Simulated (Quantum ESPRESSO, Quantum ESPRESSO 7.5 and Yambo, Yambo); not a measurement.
# AgBr (Fm-3m): Bethe-Salpeter spectra with Yambo

Aim: the absorption spectrum of AgBr (Fm-3m) with electron-hole interaction, and what each part of the kernel does.

Program: Quantum ESPRESSO 7.5 and Yambo 5.3.0. Level of theory: PBE and many-body steps on it, plane waves. Results are calculated unless marked as measured.

The database entry behind the starting cell differs from later determinations by our own check (about 0.6 % short of the room-temperature cell), so it need not match the best structure at ambient conditions.

### 1. The structure

The structure is cubic, space group Fm-3m (No. 225). The conventional cell has a = 5.740 Å, b = 5.740 Å, c = 5.740 Å, α = 90.00°, β = 90.00°, γ = 90.00°. Ag has 6 Br at 2.87 Å nearest. Br has 6 Ag at 2.87 Å nearest. Farther neighbours and most contacts between anions are not listed.

The cell and positions come from the Crystallography Open Database and are kept as given unless a step says otherwise.

### 2. Empty states on the mesh, 4×4×4 mesh, 215 bands

This step: Quantum ESPRESSO 7.5; DFT, PBE, plane waves, norm-conserving pseudopotentials.

The sums over transitions need many empty states on a uniform mesh; this step solves for them.

pw.in reads:

```
&control
  calculation = 'nscf'
  prefix = 'x'
  outdir = 'o'
  pseudo_dir = 'pseudo'
/
&system
  ibrav = 0
  nat = 2
  ntyp = 2
  ecutwfc = 76.0
  nbnd = 215
  force_symmorphic = .true.
/
&electrons
  conv_thr = 1e-9
  electron_maxstep = 80
  diago_full_acc = .true.
  diago_thr_init = 5e-6
/
ATOMIC_SPECIES
  Ag 107.87 Ag.upf
  Br 79.904 Br.upf
CELL_PARAMETERS angstrom
  -0.0000000000 2.8701500000 2.8701500000
  2.8701500000 0.0000000000 2.8701500000
  2.8701500000 2.8701500000 0.0000000000
ATOMIC_POSITIONS crystal
  Ag 0.0000000000 0.0000000000 0.0000000000
  Br 0.5000000000 0.5000000000 0.5000000000
K_POINTS automatic
  4 4 4 0 0 0
```

Launch:

```
$ OMP_NUM_THREADS=1 mpirun -n 4 pw.x -nk 4 -in pw.in > pw.out
```

What it wrote:

```text
Program PWSCF v.7.5 starts

     This program is part of the open-source Quantum ESPRESSO suite
     for quantum simulation of materials; please cite
         "P. Giannozzi et al., J. Phys.:Condens. Matter 21 395502 (2009);
         "P. Giannozzi et al., J. Phys.:Condens. Matter 29 465901 (2017);
         "P. Giannozzi et al., J. Chem. Phys. 152 154105 (2020);
     in publications or presentations arising from this work. More details at

     Atomic positions and unit cell read from directory:
     o/x.save/

     Message from routine setup:
[...]
66.8888  67.6590  68.1242  68.7897  69.2319  69.2319  71.0270  71.0270
     [... 15 further rows ...]
   145.7402 145.7642 145.7642 146.5277 146.6961 146.6961 147.2280 147.2905
   147.2905 148.7367 149.9737 149.9737 150.7822 150.7822 152.7159

          k = 0.3536 0.0000 0.0000 (  3591 PWs)   bands (ev):

     [... further k-points ...]

     highest occupied, lowest unoccupied level (ev):     9.7176   10.3900

     XML data file, pseudopotentials, collected wavefunctions

=------------------------------------------------------------------------------=
   JOB DONE.
=------------------------------------------------------------------------------=
```

Wall time 18 s (4 MPI ranks of Arm Neoverse V1, shared host); peak memory 0.46 GiB; 71 s of CPU time.

This step gave:

```yaml
gap: 0.6724 eV
k_of_the_valence_top: 0, 0, -0.5
k_of_the_conduction_bottom: 0, 0, 0
least_direct_gap: 2.604 eV
k_points_computed: 8
lowest_point_of_the_top_converged_band_above_the_valence_top: 140.4451 eV
```

On this mesh the gap is 0.672 eV.

The density comes from a self-consistent run that is not shown.

### 3. Conversion and set-up

This step: Yambo 5.3.0; conversion and set-up on PBE, plane waves, norm-conserving pseudopotentials.

The states are converted to the many-body program's format and the q mesh is built.

Launch:

```
$ (cd o/x.save; p2y > p2y.log; mv SAVE ../..); yambo > setup.log
```

What it wrote:

```text
 Yambo, version 5.3.0

 [02] CORE Variables Setup
 =========================

  [02.01] Unit cells
  ==================

  Cell kind             :  FCC
  Atoms in the cell     :  Ag  Br
  number of Ag atoms    :  1
  number of Br atoms    :  1

  List of atomic masses
  Mass of Ag    :  107.8700
  Mass of Br    :  79.90400

  List of atomic coordinates    : [cc]
  Ag1       :  0.000000  0.000000  0.000000  order 1
  Br1       :  5.423797  5.423797  5.423797  order 2

  Alat factors          :  5.423797  5.423797  5.423797 [a.u.]
  Direct lattice volume :  319.1100 [a.u.]
[...]
==========================================

 IBZ Q-points                                      :   8
 BZ  Q-points                                      :   64

 K/Q-points units:
 rlu = crystal or reduced units; cc = cartesian coordinates; iku = interal k-units

 Q [1]          [rlu]:  0.000000  0.000000  0.000000
 Q [2]          [rlu]:  0.11377E-17  0.11377E-17  0.25000
 Q [3]          [rlu]: -0.22755E-17 -0.22755E-17 -0.50000
[...]
Q [7]          [rlu]:  0.22019E-17 -0.50000     -0.50000
 Q [8]          [rlu]:  0.250000 -0.500000 -0.250000

  [03.01] X indexes
  =================

   [03.01.01] Sigma indexes
   ========================

 [06] Game Over & Game summary
```

### 4. Screening and self-energy, 4×4×4 mesh, 215 bands, screening to 210.9 eV

Now the one-shot GW correction: screening in the RPA, then the self-energy of the levels asked for.

This step: G0W0 on PBE, plane waves, norm-conserving pseudopotentials.

gw1.in reads:

```
HF_and_locXC
gw0
dyson
ppa
em1d
rim_cut
RandQpts= 1000000
RandGvec= 1 RL
EXXRLvcs= 76 Ry
VXCRLvcs= 304 Ry
Chimod= "HARTREE"
% BndsRnXp
 1 | 215 |
%
NGsBlkXp= 15.5 Ry
% LongDrXp
 1 | 1 | 1 |
%
% GbndRnge
 1 | 215 |
%
DysSolver= "n"
ExtendOut
PPAPntXp= 27.21138 eV
% QPkrange
 1 | 8 | 11 | 23 |
%
```

Launch:

```
$ OMP_NUM_THREADS=1 mpirun -n 4 yambo -F gw1.in -J gw1 -C gw1 > gw1.log
```

What it wrote:

```text
 Yambo, version 5.3.0

 [02] CORE Variables Setup
 =========================

  [... cell, symmetries and grids as in the set-up ...]

  [02.05] Energies & Occupations
  ==============================

  [X] === General ===
  [X] Electronic Temperature                        :  0.000000  0.000000 [eV K]
  [X] Bosonic    Temperature                        :  0.000000  0.000000 [eV K]
  [X] Finite Temperature mode                       : no
  [X] El. density                                   :  0.76131E+24 [cm-3]
[...]
Sx RL components                                 :   3647

   QP @ state[ 1 ] K range                          :   1   8
   QP @ state[ 1 ] b range                          :  11  23
   GF energies kind                                 : Perdew, Burke & Ernzerhof(X)+Perdew, Burke & Ernzerhof(C)
   GF WF`s kind                                     : Perdew, Burke & Ernzerhof(X)+Perdew, Burke & Ernzerhof(C)
   Xs energies kind                                 : Perdew, Burke & Ernzerhof(X)+Perdew, Burke & Ernzerhof(C)
   Xs WF`s kind                                     : Perdew, Burke & Ernzerhof(X)+Perdew, Burke & Ernzerhof(C)

 [11] Game Over & Game summary
```

Numbers from this step:

* G0W0 gap on the mesh: 2.068 eV
* starting gap on the mesh: 0.6724 eV
* k of the valence top: 0, 0, -0.5
* k of the conduction bottom: 0, 0, 0
* least direct G0W0 gap on the computed points: 4.515 eV

The gap on the mesh goes from 0.67 eV to 2.07 eV, a correction of +1.40 eV.

The gap opens by 1.396 eV; the next steps shift the empty bands rigidly by 1.910 eV, the correction at the start's least direct gap.

### 5. Excitons

Optical absorption needs the electron-hole interaction, solved here in a basis of vertical transitions on the mesh.

This step: Bethe-Salpeter equation on PBE with a scissors shift, plane waves, norm-conserving pseudopotentials.

bse3.in reads:

```
optics
bss
bse
em1s
dipoles
rim_cut
RandQpts= 1000000
RandGvec= 1 RL
Chimod= "HARTREE"
BSKmod= "SEX"
BSEmod= "resonant"
BSSmod= "d"
BSENGexx= 30 Ry
BSENGBlk= 6 Ry
% BSEQptR
 1 | 1 |
%
% BSEBands
 11 | 23 |
%
% BEnRange
 0 | 10 | eV
%
% BDmRange
 0.1 | 0.1 | eV
%
BEnSteps= 101
% BLongDir
 1 | 0 | 0 |
%
% BndsRnXs
 1 | 109 |
%
NGsBlkXs= 6 Ry
% LongDrXs
 1 | 1 | 1 |
%
% KfnQP_E
 1.91 | 1.0 | 1.0 |
%
WRbsWF
```

Launch:

```
$ OMP_NUM_THREADS=1 mpirun -n 4 yambo -F bse3.in -J bse3 -C bse3 > bse3.log
```

What it wrote:

```text
 Yambo, version 5.3.0

 [02] CORE Variables Setup
 =========================

  [... cell, symmetries and grids as in the set-up ...]

  [02.05] Energies & Occupations
  ==============================

  [X] === General ===
  [X] Electronic Temperature                        :  0.000000  0.000000 [eV K]
  [X] Bosonic    Temperature                        :  0.000000  0.000000 [eV K]
  [X] Finite Temperature mode                       : no
  [X] El. density                                   :  0.76131E+24 [cm-3]
  [X] Fermi Level                                   :  9.717580 [eV]

  [X] === Gaps and Widths ===
  [X] Conduction Band Min                           :  0.672400 [eV]
  [X] Valence Band Max                              :  0.000000 [eV]
  [X] Filled Bands                                  :  18
  [X] Empty Bands                                   :   19  215
  [X] Direct Gap                                    :  2.604421 [eV]
  [X] Direct Gap localized at k                     :  1
  [X] Indirect Gap                                  :  0.672400 [eV]
  [X] Indirect Gap between kpts                     :  3  1
  [X] Last valence band width                       :  2.284116 [eV]
  [X] 1st conduction band width                     :  4.310293 [eV]

 [03] Transferred momenta grid and indexing
 ==========================================

 [BZ sampling] Q-grid is User defined and/or read from the database

 IBZ Q-points                                      :   8
 BZ  Q-points                                      :   64

 K/Q-points units:
 rlu = crystal or reduced units; cc = cartesian coordinates; iku = interal k-units

 Q [1]          [rlu]:  0.000000  0.000000  0.000000
 Q [2]          [rlu]:  0.11377E-17  0.11377E-17  0.25000
 Q [3]          [rlu]: -0.22755E-17 -0.22755E-17 -0.50000
 Q [4]          [rlu]: -0.11010E-17  0.25000      0.25000
 Q [5]          [rlu]:  0.15016E-16  0.25000      0.50000
 Q [6]          [rlu]: -0.22755E-17  0.25000     -0.25000
 Q [7]          [rlu]:  0.22019E-17 -0.50000     -0.50000
 Q [8]          [rlu]:  0.250000 -0.500000 -0.250000

  [03.01] X + BSE indexes
  =======================

   [03.01.01] Sigma indexes
   ========================

 [04] Coloumb potential Random Integration (RIM)
 ===============================================

  [04.01] RIM initialization
  ==========================

  * Diagonal components only detected *

  8 x (sBL volume)        :  0.097165 [a.u.]
  sBZ random points       :  1000000
  Points outside the sBZ  :   7968281
  RL volume               :  0.777319 [a.u.]
  Integrated volume       :  0.780413 [a.u.]

  [04.02] RIM integrals
  =====================

  Gamma point sphere radius             :  0.083391 [a.u.]
  Points outside the sphere             :   800476
  [Int_sBZ(q=0) 1/q^2]*(Vol_sBZ)^(-1/3) =:  7.776341
                                 should be <:  7.795600

  Summary of Coulomb integrals for non-metallic bands |Q|[au] RIM/Bare

  Q [1] 0.100000E-4 0.997530 * Q [2] 0.250811 1.068455
  Q [4] 0.289612 1.066792 * Q [6] 0.409573 1.029758
  Q [5] 0.480267 1.022667 * Q [3] 0.501623 1.020719
  Q [7] 0.579224 1.017590 * Q [8] 0.647592 1.014588

 [WARNING] [BS] User bands 11-23 break level degeneracy

 [05] External/Internal QP corrections
 =====================================

 [QP_apply] Action to be applied: USER defined scissor

  [05.01]  QP corrections report
  ==============================

  [K+QP] === General ===
  [K+QP] Electronic Temperature                     :  0.000000  0.000000 [eV K]
  [K+QP] Bosonic    Temperature                     :  0.000000  0.000000 [eV K]
  [K+QP] Finite Temperature mode                    : no
  [K+QP] El. density                                :  0.76131E+24 [cm-3]
  [K+QP] Fermi Level                                :  0.000000 [eV]

  [K+QP] === Gaps and Widths ===
  [K+QP] Conduction Band Min                        :  2.582400 [eV]
  [K+QP] Valence Band Max                           :  0.000000 [eV]
  [K+QP] Filled Bands                               :  18
  [K+QP] Empty Bands                                :   19  215
  [K+QP] Direct Gap                                 :  4.514421 [eV]
  [K+QP] Direct Gap localized at k                  :  1
  [K+QP] Indirect Gap                               :  2.582400 [eV]
  [K+QP] Indirect Gap between kpts                  :  3  1
  [K+QP] Last valence band width                    :  2.284116 [eV]
  [K+QP] 1st conduction band width                  :  4.310293 [eV]

  [coarse-grid] Minimum Bare Gap        [ev]:  0.672400
  [coarse-grid] Minimum Gap Correction  [ev]:  1.910000

  Eqp @ K [1]
  -90.14462 -60.67651 -60.67651 -60.67605 -60.67605 -60.67605 -53.66629 -53.66629
  -53.66629 -15.08413  -2.79598  -2.79598  -2.79598  -2.79495  -2.79495  -1.93202
   -1.93202  -1.93202   2.58240  11.83860  11.83860  11.83860  13.09041  13.71938
   13.71938  13.71938  14.93782  14.93782  19.41269  27.00022  27.00022  27.00022
   29.53439  29.53439  29.53439  29.63785  29.63785  29.63785  30.57566  30.57566
  Eqp @ K [2]
  -90.14479 -60.67652 -60.67652 -60.67605 -60.67604 -60.67604 -53.66717 -53.66645
[...]
Eqp @ K [3]
[...]
Eqp @ K [4]
[...]
Eqp @ K [5]
[...]
[... 2 further k-points ...]
  Eqp @ K [8]
[...]
-2.28842  -1.52960   5.69802   9.06053   9.59262   9.59262  14.77037  14.77037
   16.83070  17.80121  20.97956  20.97956  21.03740  21.88266  23.92928  23.92928
   24.35712  25.12589  28.06483  29.67732  29.67732  29.70383  30.88389  30.88389

 [06] Dipoles
 ============

  [06.01] Setup: observables and procedures
  =========================================

  [WARNING] [r,Vnl^pseudo] included in position and velocity dipoles.

  [WARNING] In case H contains other non local terms, these are neglected

 [07] Static Dielectric Matrix
 =============================

 [WR./bse3//ndb.em1s]------------------------------------------------------------
  Brillouin Zone Q/K grids (IBZ/BZ)                :    8   64    8   64
  RL vectors                                       :   4477 [WF]
  Coulomb cutoff potential                         : none
  Electronic Temperature                           :  0.000000 [K]
  Bosonic    Temperature                           :  0.000000 [K]
  Static diel. fun.  energies                      : Perdew, Burke & Ernzerhof(X)+Perdew, Burke & Ernzerhof(C)
  wavefunctions                                    : Perdew, Burke & Ernzerhof(X)+Perdew, Burke & Ernzerhof(C)
  Global Gauge                                     : length
  X matrix size                                    :   89
  X band range                                     :    1  109
  X e/h energy range                               : -1.000000 -1.000000 [eV]
  X Time ordering                                  : T
  X Hxc Kernel                                     : HARTREE
  X Drude frequency                                :  0.000000  0.000000
  X poles                                          :  100.0000 [o/o]
  RL vectors in the sum                            :   4477
  [r,Vnl] included                                 : yes
  Field direction                                  :  0.577350E-5  0.577350E-5  0.577350E-5
  BZ energy Double Grid                            : no
  BZ energy DbGd points                            : 0
  BZ Q point size factor                           : -1.000000
  X Optical Averaged directions                    : none

 [08] Bethe Salpeter Equation driver
 ===================================

  [08.01] Bethe Salpeter Equation @q1
  ===================================

   [08.01.01] Transition pre-analysis @q1
   ======================================

   [08.01.02] Transition Groups build-up @q1
   =========================================

   [BSK] Transition groups (total):  16
   [BSK] Size (resonant):  2560
   [BSK]         (total):  2560
   [BSK] N. of matrices :  1

   [08.01.03] Loading Dipoles @q1
   ==============================

   [08.01.04] Independent Particles properties @q1
   ===============================================

   ==========================================================

   [BSE] Exchange components :   941
   [BSE] Correlation components :    89   387

    [08.01.05.01] Screened interaction header I/O
    =============================================

    [08.01.05.02] Main kernel loop
    ==============================

    [08.01.05.03] Wave-Function Phases
    ==================================

    [BSE] WF phases found       :  51.28205 [o/o]

   [08.01.06] BSE solver(s) @q1
   ============================

   [08.01.07] Diago Solver @q1
   ===========================

 [11] Game Over & Game summary
```

This step gave:

```
transitions in the window                                      : 2560
direct gap of the transition levels                            : 4.514 eV
lowest state                                                   : 4.146 eV
first strong exciton (over a fiftieth of the strongest listed) : 4.146 eV
binding of the lowest state below the direct gap               : 0.3688 eV
Coulomb term of one mesh cell                                  : 0.4186 eV
```

The binding is 0.88 times the screened Coulomb term of one mesh cell (0.42 eV), so it is not shown settled.

The lowest state lies at 4.146 eV, 0.369 eV under the direct gap.

Lines within 3 meV are set at the lowest of them, and the highest group, which the list may cut short, is left out. Exciton lines, with heights relative to the strongest:

| position (eV) | lines merged | strength, relative |
| --- | --- | --- |
| 4.146 | 3 | 38 |
| 4.891 | 2 | 0.0 |
| 4.984 | 3 | 0.0 |
| 5.078 | 3 | 100 |
| 5.153 | 2 | 0.0 |
| 5.174 | 3 | 0.0 |
| 5.194 | 3 | 0.0 |
| 5.223 | 2 | 0.0 |

The ε₂ has structure finer than the step of the table below, so its rows give means over 0.5 eV, whole bins alone (the curve runs from 0 to 10 eV). Peaks (eV: height): BSE 4.10: 10.7, 5.10: 32.0, 5.90: 27.7, 6.80: 7.30, 8.30: 6.08; no electron-hole interaction 4.50: 7.59, 5.60: 20.4, 6.40: 25.1, 7.20: 11.5, 8.70: 7.24, 9.60: 7.60.

Field along x; broadening 0.1 eV; transition window only. Limits: finite bands, cutoff and mesh; d shell near the gap, gap tends to lie low; no spin-orbit coupling; coarse k mesh; exciton not shown settled in the k mesh. The ε₂ by photon energy; means over each step:

| photon energy (eV) | BSE | no electron-hole interaction |
| --- | --- | --- |
| 0.5 | 0.0469 | 0.0344 |
| 1.0 | 0.0581 | 0.0412 |
| 1.5 | 0.0745 | 0.0505 |
| 2.0 | 0.0999 | 0.0639 |
| 2.5 | 0.144 | 0.0846 |
| 3.0 | 0.239 | 0.120 |
| 3.5 | 0.573 | 0.199 |
| 4.0 | 5.41 | 0.558 |
| 4.5 | 3.16 | 3.82 |
| 5.0 | 15.6 | 1.54 |
| 5.5 | 5.79 | 11.1 |
| 6.0 | 15.9 | 5.23 |
| 6.5 | 5.04 | 15.1 |
| 7.0 | 3.92 | 7.82 |
| 7.5 | 2.33 | 3.66 |
| 8.0 | 2.87 | 2.45 |
| 8.5 | 4.09 | 3.79 |
| 9.0 | 4.43 | 3.98 |
| 9.5 | 2.64 | 5.32 |

The program warns that the window of bands cuts a degenerate level, which breaks the symmetry of states and spectrum.

(Continued in part 2 of 3.)

[Paths, hosts, dates, memory and timing lines, banners, echoed tables and standing remarks are left out of the program output.]

[Logs are printed without paths, hosts, clocks, repeated set-up lines and the standing remarks that a program may print on its own settings, such as how far it seeks lower states.]

[Runs of the session that timed out or met a known fault of the program may be left out.]

[Hosts, paths, dates, database ids (printed as entryN), source tags and the programs' standing remarks are cut or masked in the printed files.]
